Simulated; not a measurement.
# AlPt (Pm-3m): phonon inputs changed, part 2 of 2

Aim: a phonon run on AlPt (Pm-3m) at the usual settings, then tests of other inputs against it.

DFT LDA, scalar-relativistic, plane waves, PAW.

So far, highest frequency on the path or at a solved wavevector (cm⁻¹): step 3 (the dispersion) 358.

### 5. Test: a typed displacement of 0.08 Å

The change under test: a typed displacement of 0.08 Å. A short step drowns in force noise and a long one picks up anharmonic terms. Against the base run the input also has finite displacements, to which this key belongs, in place of linear response, in a 2×2×2 supercell.

input.yaml

```yaml
crystal:
  lattice:
    - [3.038675417, 0.0, 0.0]
    - [0.0, 3.038675417, 0.0]
    - [0.0, 0.0, 3.038675417]
  atoms:
    - { symbol: Al, position: [0.0, 0.0, 0.0] }
    - { symbol: Pt, position: [0.5, 0.5, 0.5] }
kpoints:
  mp_grid: { grid: [16, 16, 16] }
hamiltonian:
  xc: lda
scf:
  occupations: { method: methfessel_paxton, width: 0.2 }
output:
  eigenvalues: true
phonons:
  method: fd
  supercell: [2, 2, 2]
  temperatures: { t_max: 1000, t_step: 50 }
  qpath:
    path:
      - [[0.0, 0.0, 0.0], [0.0, 0.5, 0.0], [0.5, 0.5, 0.0], [0.0, 0.0, 0.0], [0.5, 0.5, 0.5], [0.0, 0.5, 0.0]]
      - [[0.5, 0.5, 0.5], [0.5, 0.5, 0.0]]
    npoints: 10
  amplitude: 0.08
```

On the command line:

```bash
$ dft run input.yaml --threads 4 --pin off --max-ram 7168MiB --backend cpu --events-out ev --progress --plain --runs-dir out
```

Numbers of over 12 decimals in the logs are rounded to 6 here.

The log of the run:

```text
Engine: dft, aarch64-unknown-linux-gnu
Pseudopotentials: kind: paw
Pseudopotential: Al, paw, valence charge 3, recommended cutoff 420 eV (normal), Al.paw
Pseudopotential: Pt, paw, valence charge 18, recommended cutoff 420 eV (normal), Pt.paw
Functional definition: SPW92
  exchange = slater_x
  correlation = pw_c
Crystal: 16 atoms, lattice volume = 224.462 Å³
Basis set: ecut = 420 eV, 4385 PW (Γ)
Bands: 101, of which v1, the nominal top of the filled ones, is band 84 counted from 1 (83 counted from 0)
Symmetry: 384 space group operations
k-points: 35 of 512
Non-local potential: Al, projectors of the file, l = 0: 2, l = 1: 2, l = 2: 1
Non-local potential: Pt, projectors of the file, l = 0: 3, l = 1: 2, l = 2: 2, l = 3: 1
PAW form: soft (Blöchl's): semilocal exchange-correlation on the pseudo side does not see the compensation charge
PAW frozen core: Al, regenerated for the run's functional, and the local potential with it (the file was generated under x = pbe(κ = 0.804, μ = 0.219515), c = pbe(β = 0.066725))
PAW frozen core: Pt, regenerated for the run's functional, and the local potential with it (the file was generated under x = pbe(κ = 0.804, μ = 0.219515), c = pbe(β = 0.066725))
PAW one-centre angular grid: Al, 110 points (default); XC on 64 Gauss nodes
PAW one-centre angular grid: Pt, 590 points (default); XC on 64 Gauss nodes
Initial density: handed on by an earlier stage of this run
Initial wavefunctions: those handed on with the density
Functional: x = slater, c = lda
SCF iter   1: F=—  HF=-102078.176267 eV  |F-HF|=—  |Δ(HF+E_count)|=         —  Δρ=7.12e-8  dr2=3.30e-12  ethr=5.95e-12  ⟨swp⟩=3.0  Hψ=9086  notcnv=0
preconditioner: auto → Kerker (q_TF=auto, 2.600 Å⁻¹)  [metal: Δε(μ)=0.076 eV  Ē_g=7.966 eV  σ=0.200 eV  W_gap=0.31  n_scr=80 (ndim 8)  ℏωp=25.3 eV  f_vac=0.000  D(μ)=4.36/eV (n_scr^D=26)]
SCF iter   2: F=-102078.176267 eV  HF=-102078.176267 eV  |F-HF|=1.46e-11  |Δ(HF+E_count)|=  5.82e-11  S|Δr|=    0.00e0  Δρ=3.88e-8  dr2=9.88e-13  ethr=1.00e-12  ⟨swp⟩=2.0  Hψ=6457  notcnv=0
SCF 1 converged in 2 iterations: F = -102078.176267 eV  dr2 = 9.88e-13
[...]
phonons: the bands overlap, so this run is a metal and interpolates without the dipole-dipole term. If the crystal is really an insulator or semiconductor, its LO-TO splitting is missing
Symmetry: 6 space group operations
k-points: 65 of 512 (time reversal used)
[...]
SCF 2 converged in 10 iterations: F = -102078.152637 eV  dr2 = 1.30e-11
[...]
Symmetry: 4 space group operations
k-points: 105 of 512 (time reversal used)
[...]
SCF 3 converged in 10 iterations: F = -102078.160750 eV  dr2 = 3.05e-11
the harmonic batch is solved at displacements of 0.04 Å and a dr2 threshold of 1.0e-9 eV too, to whose constants those of the typed 0.08 Å and 1.0e-9 eV are held (scf.occupations.method, Limitations)
[...]
SCF 4 converged in 2 iterations: F = -102078.176267 eV  dr2 = 9.88e-13
[...]
```

Wall time 4 min (4 threads of Arm Neoverse N1, shared host); peak memory 2.2 GiB.

The run was cut off at its time limit.

The program's message: “Warning: RAYON”

### 6. Test: spin polarisation on

The change under test: spin polarisation on. A non-magnetic cell should fall back to the same result. Against the base run the input also has no q mesh and Gaussian smearing of 0.05 eV.

input.yaml

```yaml
crystal:
  lattice:
    - [3.038675417, 0.0, 0.0]
    - [0.0, 3.038675417, 0.0]
    - [0.0, 0.0, 3.038675417]
  atoms:
    - { symbol: Al, position: [0.0, 0.0, 0.0], spin: 1.0 }
    - { symbol: Pt, position: [0.5, 0.5, 0.5] }
kpoints:
  mp_grid: { grid: [16, 16, 16] }
hamiltonian:
  xc: lda
scf:
  occupations: { method: gaussian, width: 0.05 }
output:
  eigenvalues: true
  populations: true
magnetization:
  spin_polarized: true
phonons:
  method: dfpt
```

The log of the run:

```text
[...]
Crystal: 2 atoms, lattice volume = 28.058 Å³
Basis set: ecut = 420 eV, 515 PW (Γ), exchange–correlation on 48×48×48 points (8 copies of the dense FFT grid, shifted against one another)
Bands: 15, of which v1, the nominal top of the filled ones, is band 11 counted from 1 (10 counted from 0)
Symmetry: 48 space group operations
[...]
k-points: 165 of 4096
[...]
Starting moments: Σ|m| = 1 μB on 1 of 2 sites
[...]
SCF 1 converged in 9 iterations: F = -12759.772914 eV  dr2 = 8.01e-12
[...]
k-points: 405 of 4096 (irreducible under 8 space group operations, time reversal used)
[...]
Stability of the state it starts from, as read at its close in the collinear treatment: not read negative (Ritz values of 1 − χ₀K, real part plus size of imaginary part, from 0.79 to 0.93, by its mixing steps under the symmetry group of the SCF that read it); its run was given moments
[...]
SCF iter   4: F=-12759.772914 eV  HF=-12759.772914 eV  |F-HF|=0.00e0  |Δ(HF+E_count)|=  1.46e-11  Δρ=6.76e-8 (↑6.76e-8 ↓6.76e-8)  dr2=7.64e-12  dr2_m=0.00e0  M=0.000 μB ∫|m|=0.000 μB  ethr=1.00e-12  ⟨swp⟩=3.1  Hψ=21763  notcnv=0
SCF 2 converged in 4 iterations: F = -12759.772914 eV  dr2 = 7.64e-12
[...]
SCF converged after 4 iterations
Magnetization: 0.0000 μB (10.5000 up, 10.5000 down)
Absolute magnetization: 0.0000 μB (∫|ρ↑−ρ↓|)
[...]
Per-site moments (μB) at R_I (Å): [(0.0, 1.085523), (0.0, 1.085523)]
Free energy (F): -12759.772914 eV
[...]
Internal energy: -12759.772229 eV  (E = F + TS)
E sigma→0 (E₀):  -12759.772571 eV
Entropy (-TS):   -0.000685 eV (-0.342 meV/atom)
Fermi energy:    17.783437 eV
[...]
--- Band table (eV; the first three rows and the last of 810) ---
  k-point 0 ↑: bands = [... 7 lower, 14.9758, 14.9758, 14.9758, 21.6594, 21.6594, 21.6594, 26.9772, 26.9772]
  k-point 1 ↑: bands = [... 7 lower, 14.8982, 14.8982, 14.9838, 21.2111, 21.7976, 21.7976, 26.8221, 27.2046]
  k-point 2 ↑: bands = [... 7 lower, 14.6899, 14.6899, 15.0067, 20.2162, 22.1874, 22.1874, 26.4044, 27.4336]
  k-point 404 ↓: bands = [... 7 lower, 16.3918, 16.3918, 18.4428, 19.4727, 19.4727, 19.4727, 22.8205, 24.0961]
[...]
ASR residual: 1.529e-4 → 0.000e0 eV/Å²; symmetrization residual: 6.260e-7 eV/Å²
  ASR residual per site (eV/Å²): 5.86e-6 1.53e-4
  Γ frequencies (cm⁻¹): 0.00 0.00 0.00 225.95 225.95 225.95
[...]
--- Löwdin populations: 2 sites ---
  site symbol       q [e]    m [muB]
     0     Al      3.1230     0.0000
     1     Pt     17.7355     0.0000
  spilling = 0.006739 (of n_electrons = 21.000000)
```

Run time: 35 s. Hardware: 4 threads; peak memory 1.1 GiB; 2.2 min of CPU time.

Numbers from this step:

- sum-rule residual before enforcement: 1.53e-4 eV/Å²
- highest optical mode at the zone centre (no LO-TO term): 225.9 cm⁻¹
- lowest optical zone-centre mode: 225.9 cm⁻¹

Patterns of degenerate modes are one choice out of their space. Modes at Γ, with each element's share of the kinetic energy:

```
mode  frequency (cm⁻¹)  symmetry  Al %  Pt %
   1               0.0  acoustic    12    88
   2               0.0  acoustic    12    88
   3               0.0  acoustic    12    88
   4             225.9       T1u    88    12
   5             225.9       T1u    88    12
   6             225.9       T1u    88    12
```

With spin polarisation on the modes at Γ move by up to 0.1 cm⁻¹.

### 7. Test: response accuracy low

The change under test: response accuracy low. The key sets when the response loops end. Against the base run the input also has a 2×2×2 q mesh.

input.yaml

```yaml
crystal:
  lattice:
    - [3.038675417, 0.0, 0.0]
    - [0.0, 3.038675417, 0.0]
    - [0.0, 0.0, 3.038675417]
  atoms:
    - { symbol: Al, position: [0.0, 0.0, 0.0] }
    - { symbol: Pt, position: [0.5, 0.5, 0.5] }
kpoints:
  mp_grid: { grid: [16, 16, 16] }
hamiltonian:
  xc: lda
scf:
  occupations: { method: methfessel_paxton, width: 0.2 }
output:
  eigenvalues: true
phonons:
  method: dfpt
  qmesh: [2, 2, 2]
  temperatures: { t_max: 1000, t_step: 50 }
  qpath:
    path:
      - [[0.0, 0.0, 0.0], [0.0, 0.5, 0.0], [0.5, 0.5, 0.0], [0.0, 0.0, 0.0], [0.5, 0.5, 0.5], [0.0, 0.5, 0.0]]
      - [[0.5, 0.5, 0.5], [0.5, 0.5, 0.0]]
    npoints: 10
  response_accuracy: low
```

The log of the run:

```text
[...]
Crystal: 2 atoms, lattice volume = 28.058 Å³
Basis set: ecut = 420 eV, 515 PW (Γ), exchange–correlation on 48×48×48 points (8 copies of the dense FFT grid, shifted against one another)
Bands: 15, of which v1, the nominal top of the filled ones, is band 11 counted from 1 (10 counted from 0)
Symmetry: 48 space group operations
k-points: 165 of 4096
[...]
SCF iter   1: F=—  HF=-12759.771459 eV  |F-HF|=—  |Δ(HF+E_count)|=         —  Δρ=4.15e-3  dr2=1.69e-3  ethr=1.77e-3  ⟨swp⟩=4.9  Hψ=11700  notcnv=0
[...]
SCF iter   8: F=-12759.772034 eV  HF=-12759.772034 eV  |F-HF|=1.82e-12  |Δ(HF+E_count)|=  1.09e-11  S|Δr|=    0.00e0  Δρ=4.97e-8  dr2=3.78e-13  ethr=1.00e-12  ⟨swp⟩=5.9  Hψ=10083  notcnv=0
SCF 1 converged in 8 iterations: F = -12759.772034 eV  dr2 = 3.78e-13
[...]
SCF converged after 8 iterations
[...]
Free energy (F): -12759.772034 eV
[...]
Internal energy: -12759.773382 eV  (E = F + TS)
E sigma→0 (E₀):  -12759.772371 eV
Entropy (-TS):   0.001348 eV (0.674 meV/atom)
Fermi energy:    17.756039 eV
[...]
--- Band table (eV; the first three rows and the last of 165) ---
  k-point 0: bands = [... 7 lower, 14.9765, 14.9765, 14.9765, 21.6592, 21.6592, 21.6592, 26.9771, 26.9771]
  k-point 1: bands = [... 7 lower, 14.8989, 14.8989, 14.9845, 21.2109, 21.7974, 21.7974, 26.8220, 27.2045]
  k-point 2: bands = [... 7 lower, 14.6905, 14.6905, 15.0074, 20.2161, 22.1872, 22.1872, 26.4043, 27.4335]
  k-point 164: bands = [... 7 lower, 16.3925, 16.3925, 18.4422, 19.4728, 19.4728, 19.4728, 22.8210, 24.0962]
[...]
ASR residual: 1.487e-4 → 0.000e0 eV/Å²; symmetrization residual: 3.026e-6 eV/Å²
  ASR residual per site (eV/Å²): 1.49e-4 1.16e-4
  Γ frequencies (cm⁻¹): 0.00 0.00 0.00 225.83 225.83 225.83
--- Phonons (arbitrary-q DFPT): 4 irreducible q on the 2×2×2 mesh ---
[...]
interpolated dispersion: 62 rows × 6 modes
[...]
zero-point energy: 0.063129 eV/cell   skipped modes (ω ≤ 0): 3   left out of the sums: 6.25e-5 of the cell's modes: C_V's classical limit lies that fraction below 3 k_B per atom; for a crystal, a wire or a layer, F and S can be off by more, and a phonons.interpolated_qmesh denser along its periods is the remedy for the sampling
```

Run time: 90 s. Hardware: 4 threads; peak memory 1.1 GiB; 5.7 min of CPU time.

Numbers from this step:

- sum-rule residual before enforcement: 1.49e-4 eV/Å²
- lowest frequency on the path: 0 cm⁻¹
- mean frequency: 169.7 cm⁻¹
- highest optical mode at the zone centre (no LO-TO term): 225.8 cm⁻¹
- lowest optical zone-centre mode: 225.8 cm⁻¹
- lowest mode on the q mesh (acoustic modes at Γ apart): 41.65 cm⁻¹
- edges of the widest gap between branches, on path and mesh: 119.8, 218.6 cm⁻¹

Frequencies (cm⁻¹) solved at each irreducible wavevector; negative means imaginary. Frequencies by wavevector, by row:

```csv
q in reciprocal lattice units,star,mode 1,mode 2,mode 3,mode 4,mode 5,mode 6
0 0 0,1,0,0,0,225.8,225.8,225.8
0 0 -0.5,3,51.4,51.4,119.8,249.5,249.5,358.2
0 -0.5 -0.5,3,41.6,61.2,61.2,218.6,289,289
-0.5 -0.5 -0.5,1,77,77,77,301.8,301.8,301.8
```

Patterns of degenerate modes are one choice out of their space. The modes at Γ (shares of kinetic energy by element, %):

```
mode  frequency (cm⁻¹)  symmetry  Al %  Pt %
   1               0.0  acoustic    12    88
   2               0.0  acoustic    12    88
   3               0.0  acoustic    12    88
   4             225.8       T1u    88    12
   5             225.8       T1u    88    12
   6             225.8       T1u    88    12
```

With response accuracy low the modes at Γ move by less than 0.1 cm⁻¹.

### 8. Summary of results

* highest optical mode at the zone centre (no LO-TO term), base: 226 cm⁻¹
* lowest optical zone-centre mode, base: 226 cm⁻¹
* highest optical mode at the zone centre (no LO-TO term), spin polarisation on: 226 cm⁻¹
* lowest optical zone-centre mode, spin polarisation on: 226 cm⁻¹
* highest optical mode at the zone centre (no LO-TO term), response accuracy low: 226 cm⁻¹
* lowest optical zone-centre mode, response accuracy low: 226 cm⁻¹

What this shows: With three SCF iterations the run did not converge: too few SCF iterations. With a typed displacement of 0.08 Å the run was stopped at its time limit after 240 s, which says nothing on the setting. With spin polarisation on the modes at Γ move by up to 0.1 cm⁻¹. With response accuracy low the modes at Γ move by less than 0.1 cm⁻¹. The base run itself has imaginary modes: it ran to its end, but the structure is not a minimum. With no gap, or one that is small against the smearing, the frequencies hang on the k mesh and the smearing, most of all near Kohn anomalies. The base run is without spin polarisation, although the cell has an odd electron count. Spin-orbit coupling is left out, which can matter for the heavy elements here. These are harmonic frequencies at zero temperature: anharmonic shifts, linewidths and thermal expansion are left out.

[Logs are printed without paths, hosts, clocks, repeated set-up lines and the standing remarks that a program may print on its own settings, such as how far it seeks lower states.]

[Hosts, paths, dates, database ids (printed as entryN), source tags and the programs' standing remarks are cut or masked in the printed files.]
